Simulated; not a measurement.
## H_i (bond centre, by S) in SrAl2S4 (Cccm): charge-transition levels and formation energies

Charge states of H_i (bond centre, by S) in SrAl2S4 (Cccm), set against the band edges. Model: a cell of 56 host atoms with 1 H put in.

Main program and level: unnamed code; place-levels on PBEsol runs: charge-transition levels and formation energies with image-charge correction and potential alignment at the atomic sites.

## (1) The structure

The cell holds 57 atoms: 8 Sr, 16 Al, 32 S and 1 H. Cell: a = 14.695 Å, b = 11.978 Å, c = 11.937 Å, α = 75.8°, β = 52.2°, γ = 52.0°. It derives from SrAl2S4 (space group Cccm). Nearest the centre at fractional (0.352, 0.648, 0.484): H57 at 0.00 Å, Al13 at 1.10 Å, S26 at 1.14 Å, Al10 at 2.40 Å, S29 at 2.66 Å, S47 at 2.98 Å, S53 at 2.98 Å, S31 at 3.51 Å.

Known beforehand: the electronic dielectric constant, (5.15, 4.65, 4.64), and the static one, (9.32, 8.46, 7.92), from a response run on this crystal (DFPT, PBEsol) at that run's own cell.

The cell's shortest repeat is 11.8 Å.

## (2) What was run first

Levels follow from differences of total energies between charge states, each relaxed by itself.

Each atom starts 0.05 Å or so off its site in a random direction: a symmetric start keeps its symmetry, and would miss off-centre moves and Jahn–Teller distortions. Forces are taken at one point at (¼, ¼, ¼). The cell holds 1 electron more than the neutral one, with a uniform background that keeps it neutral on the whole.

The sampling was tested on the host first: at the k-points planned (1x1x1 shifted 0.25 0.25 0.25) its energy lies 0.001 eV an atom from the dense-mesh value, under the bound of 0.02 eV set for this test; that bounds the host's error, not the defect's.

One of the inputs; charge, spin and start change from state to state.

Input file qm1.relax/input.yaml:

```yaml
crystal:
  lattice:
    - [0.0, 10.36681709, 10.41477452]
    - [5.91708563, 0.0, 10.41477452]
    - [5.91708563, 10.36681709, 0.0]
  atoms:
    - { symbol: Sr, position: [0.375, 0.875, 0.125] }
    - { symbol: Sr, position: [0.375, 0.875, 0.625] }
    - { symbol: Sr, position: [0.875, 0.375, 0.125] }
    - { symbol: Sr, position: [0.875, 0.375, 0.625] }
    - { symbol: Sr, position: [0.125, 0.625, 0.375] }
    - { symbol: Sr, position: [0.125, 0.625, 0.875] }
    - { symbol: Sr, position: [0.625, 0.125, 0.375] }
    - { symbol: Sr, position: [0.625, 0.125, 0.875] }
    - { symbol: Al, position: [0.11860939, 0.88139061, 0.11981368] }
    - { symbol: Al, position: [0.11860939, 0.88139061, 0.61981368] }
    - { symbol: Al, position: [0.61860939, 0.38139061, 0.11981368] }
    - { symbol: Al, position: [0.61860939, 0.38139061, 0.61981368] }
    - { symbol: Al, position: [0.38139061, 0.61860939, 0.38018632] }
    - { symbol: Al, position: [0.38139061, 0.61860939, 0.88018632] }
    - { symbol: Al, position: [0.88139061, 0.11860939, 0.38018632] }
    - { symbol: Al, position: [0.88139061, 0.11860939, 0.88018632] }
    - { symbol: Al, position: [0.36981368, 0.13018632, 0.36860939] }
    - { symbol: Al, position: [0.36981368, 0.13018632, 0.86860939] }
    - { symbol: Al, position: [0.86981368, 0.63018632, 0.36860939] }
    - { symbol: Al, position: [0.86981368, 0.63018632, 0.86860939] }
    - { symbol: Al, position: [0.13018632, 0.36981368, 0.13139061] }
    - { symbol: Al, position: [0.13018632, 0.36981368, 0.63139061] }
    - { symbol: Al, position: [0.63018632, 0.86981368, 0.13139061] }
    - { symbol: Al, position: [0.63018632, 0.86981368, 0.63139061] }
    - { symbol: S, position: [0.32363615, 0.67636385, 0.09106717] }
    - { symbol: S, position: [0.32363615, 0.67636385, 0.59106717] }
    - { symbol: S, position: [0.82363615, 0.17636385, 0.09106717] }
    - { symbol: S, position: [0.82363615, 0.17636385, 0.59106717] }
    - { symbol: S, position: [0.17636385, 0.82363615, 0.40893283] }
    - { symbol: S, position: [0.17636385, 0.82363615, 0.90893283] }
    - { symbol: S, position: [0.67636385, 0.32363615, 0.40893283] }
    - { symbol: S, position: [0.67636385, 0.32363615, 0.90893283] }
    - { symbol: S, position: [0.34106717, 0.15893283, 0.07363615] }
    - { symbol: S, position: [0.34106717, 0.15893283, 0.57363615] }
    - { symbol: S, position: [0.84106717, 0.65893283, 0.07363615] }
    - { symbol: S, position: [0.84106717, 0.65893283, 0.57363615] }
    - { symbol: S, position: [0.15893283, 0.34106717, 0.42636385] }
    - { symbol: S, position: [0.15893283, 0.34106717, 0.92636385] }
    - { symbol: S, position: [0.65893283, 0.84106717, 0.42636385] }
    - { symbol: S, position: [0.65893283, 0.84106717, 0.92636385] }
    - { symbol: S, position: [0.41743096, 0.91743096, 0.33256904] }
    - { symbol: S, position: [0.41743096, 0.91743096, 0.83256904] }
    - { symbol: S, position: [0.91743096, 0.41743096, 0.33256904] }
    - { symbol: S, position: [0.91743096, 0.41743096, 0.83256904] }
    - { symbol: S, position: [0.08256904, 0.08256904, 0.16743096] }
    - { symbol: S, position: [0.08256904, 0.08256904, 0.66743096] }
    - { symbol: S, position: [0.58256904, 0.58256904, 0.16743096] }
    - { symbol: S, position: [0.58256904, 0.58256904, 0.66743096] }
    - { symbol: S, position: [0.08256904, 0.58256904, 0.16743096] }
    - { symbol: S, position: [0.08256904, 0.58256904, 0.66743096] }
    - { symbol: S, position: [0.58256904, 0.08256904, 0.16743096] }
    - { symbol: S, position: [0.58256904, 0.08256904, 0.66743096] }
    - { symbol: S, position: [0.41743096, 0.41743096, 0.33256904] }
    - { symbol: S, position: [0.41743096, 0.41743096, 0.83256904] }
    - { symbol: S, position: [0.91743096, 0.91743096, 0.33256904] }
    - { symbol: S, position: [0.91743096, 0.91743096, 0.83256904] }
  supercell: [1, 1, 1]
  defects:
    - { interstitial: { symbol: H, position: [0.351651, 0.648349, 0.484073] } }
total_charge: -1
basis:
  ecutwfc: 420
  xc_grid: 2
hamiltonian:
  xc: pbesol
kpoints:
  mp_grid: { grid: [1, 1, 1], shift: [0.25, 0.25, 0.25] }
scf:
  occupations: { method: fixed }
  max_iter: 100
output:
  forces: true
  charged_corrections: { epsilon: [5.15, 4.65, 4.64], static_epsilon: [9.32, 8.46, 7.92] }
relax:
  f_tol: 0.02
  max_steps: 80
  random_displacement: { amplitude: 0.05, seed: 6712 }
checkpoint:
  write: "../qm1.relax.run"
  compress: false
  write_wavefunctions: true
  write_every: 100000
```

Command:

```bash
$ dft run input.yaml --threads 4 --pin off --max-ram 7536MiB --backend cpu --events-out ev --progress --plain --runs-dir out
```

Defect states can disperse in a cell of this size, so the energy is taken again at a 2×2×2 shifted mesh, on the relaxed structure.

The run of this state that the levels use, under PBEsol:

Input file qm1.point/input.yaml:

```yaml
crystal:
  checkpoint: "../qm1.relax.run"
  host: checkpoint
total_charge: -1
basis:
  ecutwfc: 420
  xc_grid: 2
hamiltonian:
  xc: pbesol
kpoints:
  mp_grid: { grid: [2, 2, 2], shift: [0.5, 0.5, 0.5] }
scf:
  occupations: { method: fermi_dirac, width: 0.01 }
  max_iter: 100
output:
  forces: true
  eigenvalues: true
  charged_corrections:
    epsilon: [5.15, 4.65, 4.64]
    static_epsilon: [9.32, 8.46, 7.92]
    defect_position: [0.351651, 0.648349, 0.484073]
  eigenstates: { localisation: true }
  populations: true
  band_densities: [{ bands: [v1, v1] }, { bands: [c1, c1] }]
  write_density: true
  write_potential: true
  volumetric_format: npy
checkpoint:
  read: "../qm1.relax.run"
  write: "../qm1.point.run"
  compress: false
  write_wavefunctions: false
  write_every: 100000
```

Relaxations under PBEsol at one point at (¼, ¼, ¼); times on 4 threads of Intel Xeon 6975P-C (Granite Rapids), shared host:

```csv
charge,moment (μB),occupations,outcome,steps,largest displacement against the far atoms (Å),time
−1,0,fixed,converged,25,2.18,1.8 min
0,1,fixed,converged,10,0.82,93 s
+1,0,fixed,converged,22,1.80,94 s
```

Single points under PBEsol at a 2×2×2 shifted mesh; times on 4 threads of Intel Xeon 6975P-C (Granite Rapids), shared host:

```csv
charge,moment (μB),occupations,outcome,time
−1,0,fermi-dirac,converged,39 s
0,1,fermi-dirac,converged,65 s
+1,0,fermi-dirac,converged,39 s
```

Distances (Å) from H57 to the nearest atoms after relaxation with PBEsol:

```csv
charge,moment (μB),1.,2.,3.,4.,5.,6.
−1,0,Al 1.70,Sr 2.57,S 2.72,S 2.72,S 2.82,S 3.13
0,1,Al 1.67,S 1.71,S 2.65,Al 3.11,S 3.13,S 3.13
+1,0,S 1.38,S 2.21,Al 2.58,Al 2.61,S 3.25,S 3.30
```

## (3) place-levels, PBEsol

A charged cell interacts with its images and the background, and its potential has another zero than the host's. place-levels removes the first by a point-charge model, screened by the static dielectric constant since the ions have relaxed around the charge, and the second by comparing potentials at atoms far from the defect.

The host is a run of the defect-free crystal in the same cutoffs, grids and k-points, so that basis and sampling errors cancel in part in the differences. Its band edges come from a run of the primitive cell that searches the zone for them. The host is run in a cell of 28 atoms on a matching mesh. Chemical potentials are energies per atom of H (H2 molecule), run with the same functional and cutoff.

Input file levels.point.yaml:

```yaml
host:
  run: host.point.run
  levels_from: { run: edges.point.run }
states: [qm1.point.run, q0_M1.point.run, qp1.point.run]
geometry_from:
  qm1.point.run: qm1.relax.run
  q0_M1.point.run: q0_M1.relax.run
  qp1.point.run: qp1.relax.run
  host.point.run: host.relax.run
chemical_potentials:
  H:
    energy: -15.609288
    dataset: "<sha256 of the dataset>"
epsilon: [5.15, 4.65, 4.64]
static_epsilon: [9.32, 8.46, 7.92]
vertical:
  - { from: qm1.point.run, to: qm1.point_neutral.run }
  - { from: qp1.point.run, to: qp1.point_neutral.run }
```

Command:

```bash
$ dft place-levels levels.point.yaml -- --threads 4 --pin off --max-ram 7536MiB
```

Numbers of over 12 decimals in the logs are rounded to 6 here.

The program printed:

```text
[... repeated set-up lines and file paths are left out, and long positions are rounded to six places ...]
(+1/0) 2.966 eV above the valence edge, 0.834 eV under the conduction edge; not on the lower envelope
(0/-1) 1.073 eV above the valence edge, 2.727 eV under the conduction edge; not on the lower envelope
(+1/-1) 2.020 eV above the valence edge, 1.781 eV under the conduction edge: charges between them are lowest nowhere
formation energy of charge +1: -0.522 eV with the Fermi level at the valence edge
formation energy of charge 0: +2.444 eV with the Fermi level at the valence edge
formation energy of charge -1: +3.518 eV with the Fermi level at the valence edge
vertical -1 to 0: no energy, since no alignment is typed
  the change from vertical[0].from (qm1.point.run) to vertical[0].to (qm1.point_neutral.run): by its potential at epsilon [5.15, 4.65, 4.64] it stands at 0.540 0.608 0.299, with an rms radius of about 3.0 Å (1.6 1.4 2.1 Å across the planes of the cell's [...]
vertical +1 to 0: no energy, since no alignment is typed
  the change from vertical[1].from (qp1.point.run) to vertical[1].to (qp1.point_neutral.run): by its potential at epsilon [5.15, 4.65, 4.64] it stands at 0.838 0.162 0.579, with an rms radius of about 4.3 Å (2.7 2.8 1.9 Å across the planes of the cell's [...]
  edges by pbesol of host.levels_from (edges.point.run), its mesh sampled to repeats of 31.24 Å (the valence edge +0.086 eV and the conduction edge -0.172 eV from those of the host's own run), gap 3.800 eV; the host is sampled to repeats of 23.87 Å
  the defect's cells are sampled to repeats of 23.87 Å, like sampling
  charge +1: -64750.3447 eV with its correction of +0.205 eV, at epsilon [9.32, 8.46, 7.92], aligned at sites: -0.0185 eV, mean over 20 atomic sites at or beyond 5.92 Å from the defect at [0.3517, 0.6483, 0.4841], with -0.036882 for the charge's moments and [...]
  charge 0: +0.000 eV for its dipole among its images, +0.000 omitted
  charge -1: -64737.4216 eV with its correction of +0.181 eV, at epsilon [9.32, 8.46, 7.92], aligned at sites: +0.0422 eV, mean over 20 atomic sites at or beyond 5.92 Å from the defect at [0.3517, 0.6483, 0.4841], with +0.000000 for the charge's moments and [...]
  of states[2] (qp1.point.run): it parts from the run at its places by a charge that spreads by about 2.8 Å along one vector (1.6 Å or more is wide), by its potential at epsilon [5.15, 4.65, 4.64], taken for that of held ions (one typed too small widens it), [...]
  of states[0] (qm1.point.run): it parts from the run at its places by a charge that spreads by about 2.1 Å along one vector (1.6 Å or more is wide), by its potential at epsilon [5.15, 4.65, 4.64], taken for that of held ions (one typed too small widens it), [...]
  of vertical[0].from (qm1.point.run): it parts from the run at its places by a charge that spreads by about 2.1 Å along one vector (1.6 Å or more is wide), by its potential at epsilon [5.15, 4.65, 4.64], taken for that of held ions (one typed too small [...]
  of vertical[1].from (qp1.point.run): its displacements don't fall off away from the defect: farther atoms stand 0.044 Å off the host's places. [...]
  of vertical[1].to (qp1.point_neutral.run): its displacements don't fall off away from the defect: farther atoms stand 0.044 Å off the host's places. [...]
```

The job ended after 0.25 s (4 threads of Intel Xeon 6975P-C (Granite Rapids), shared host).

Levels between the charges placed, in eV above the valence top:

```csv
,gap (eV),(+1/0),(0/−1)
PBEsol,3.80,2.97,1.07
```

Corrections by state:

```csv
charge,moment (μB),image terms and alignment (eV),band filling (eV),ε used,"over the lowest of its charge, as the program ranks them, band filling apart (eV)"
+1,0.0,0.205,-,"principal values (7.92, 8.46, 9.32)",0.000
0,1.0,0.000,-,-,0.000
−1,0.0,0.181,-,"principal values (7.92, 8.46, 9.32)",0.000
```

The charged structures listed were also run neutral, and place-levels reads from each pair, by the potential or the spins, how wide the charge is by which they differ; that can be the carrier of either run.

```csv
charge,rms radius (Å),spread where it is widest against the cell (Å),wide from (Å),reading
+1,4.3,2.78,1.60,wide
−1,3.0,2.14,1.60,wide
```

The neutral runs of these pairs need not share the spin of the lowest neutral state, and very wide values only mean spread over the cell.

From the program's caveats on the states, each cut to its opening words:

- charge +1: it parts from the run at its places by a charge that spreads by about 2.8 Å along one vector (1.6 Å or more is wide), by its potential at epsilon [5.15, 4.65, [...]
- charge +1: the far atoms show a dipole or second moment of the defect's charge, for which the correction takes or leaves out 0.355 eV: further moments aren't read, and [...]
- charge +1: its displacements don't fall off away from the defect: farther atoms stand 0.044 Å off the host's places
- charge −1: it parts from the run at its places by a charge that spreads by about 2.1 Å along one vector (1.6 Å or more is wide), by its potential at epsilon [5.15, 4.65, [...]

Chemical potentials of the elements' reference phases, run alike. Formation energy by charge state (elemental references; gap 3.80 eV):

```csv
charge,at valence top (eV),at conduction bottom (eV),correction included (eV)
+1,-0.52,3.28,0.20
0,2.44,2.44,0.00
−1,3.52,-0.28,0.18
```

| Fermi level (eV) | lowest formation energy (eV) |
| --- | --- |
| 0.00 | -0.52 |
| 0.35 | -0.18 |
| 0.69 | 0.17 |
| 1.04 | 0.51 |
| 1.38 | 0.86 |
| 1.73 | 1.20 |
| 2.07 | 1.44 |
| 2.42 | 1.10 |
| 2.76 | 0.75 |
| 3.11 | 0.41 |
| 3.45 | 0.06 |
| 3.80 | -0.28 |

## (4) Effect of the sampling

The relaxations' own energies give the levels at their sampling, for comparison.

Input file levels.relax_mesh.yaml:

```yaml
host:
  run: host.relax.run
  levels_from: { run: edges.relax.run }
states: [qm1.relax.run, q0_M1.relax.run, qp1.relax.run]
chemical_potentials:
  H:
    energy: -15.609288
    dataset: "<sha256 of the dataset>"
```

Command:

```bash
$ dft place-levels levels.relax_mesh.yaml -- --threads 4 --pin off --max-ram 7536MiB
```

The program printed:

```text
[...]
formation energy of charge +1: -0.542 eV with the Fermi level at the valence edge
formation energy of charge 0: +2.450 eV with the Fermi level at the valence edge
formation energy of charge -1: +3.495 eV with the Fermi level at the valence edge
  edges by pbesol of host.levels_from (edges.relax.run), its mesh sampled to repeats of 31.24 Å (the valence edge +0.116 eV and the conduction edge -0.173 eV from those of the host's own run), gap 3.800 eV; the host is sampled to repeats of 11.94 Å
[... the lines on each state left out ...]
```

Run time: 0.1 s. Hardware: 4 threads.

Levels between neighbouring charges, in eV above the valence top:

```csv
,gap (eV),(+1/0),(0/−1)
"one point at (¼, ¼, ¼)",3.80,2.99,1.05
a 2×2×2 shifted mesh,3.80,2.97,1.07
```

Going from one point at (¼, ¼, ¼) to a 2×2×2 shifted mesh moves the levels that carry no band-filling term by up to 0.03 eV and formation energies against the elements by up to 0.02 eV.

## (5) Summary of results

| Property | Result |
| --- | --- |
| gap of the host | 3.80 eV (PBEsol) |
| level (plus 1/0) | 2.97 eV above the valence top, not a change between lowest states |
| level (0/minus 1) | 1.07 eV above the valence top, not a change between lowest states |
| level (plus 1/minus 1) | 2.02 eV above the valence top |
| lowest of the charges placed, just above the valence top (0.02 eV) | +1 |
| lowest of the charges placed, just below the conduction bottom (0.02 eV) | −1 |
| lowest formation energy at mid-gap of the charges run, elemental references | 1.38 eV |

In words: Of the charges placed (−1, 0 and +1), the lowest changes at 2.02 eV (+1/−1) above the valence top, in a gap of 3.80 eV. (+1/−1) passes over charge 0, which lies 0.95 eV above the two there; a lower structure or spin state of it, if missed, would change that. Charges above +1 and below −1 were not placed, so these runs say nothing of levels that involve them. States placed: +1 at 0 μB; 0 at 1 μB; −1 at 0 μB. Other spin states or structures, where not listed, weren't placed. At charge −1, 0 and +1 the atom put in ends up to 2.1 Å from its starting place, so the name tells the start alone and the levels can join different sites. H is taken at its element; compounds, which aren't counted here, bound the chemical potentials and would shift these formation energies. Going from one point at (¼, ¼, ¼) to a 2×2×2 shifted mesh moves the levels that carry no band-filling term by up to 0.03 eV and formation energies against the elements by up to 0.02 eV. What this leaves open: PBEsol makes the gap too small and tends to spread out bound carriers.

[Logs are printed without paths, hosts, clocks, repeated set-up lines and the standing remarks that a program may print on its own settings, such as how far it seeks lower states.]

[Hosts, paths, dates, database ids (printed as entryN), source tags and the programs' standing remarks are cut or masked in the printed files.]

[Where a table of states has a column of steps, it counts the stored structures, which are thinned; the runs took as many ionic steps or more.]

[A defect's name tells the site on which it was built; relaxed atoms can leave that site.]

[For some hosts the program warned that the k-mesh of the response run may be too coarse for force constants and the static dielectric constant; such warnings are not shown here.]
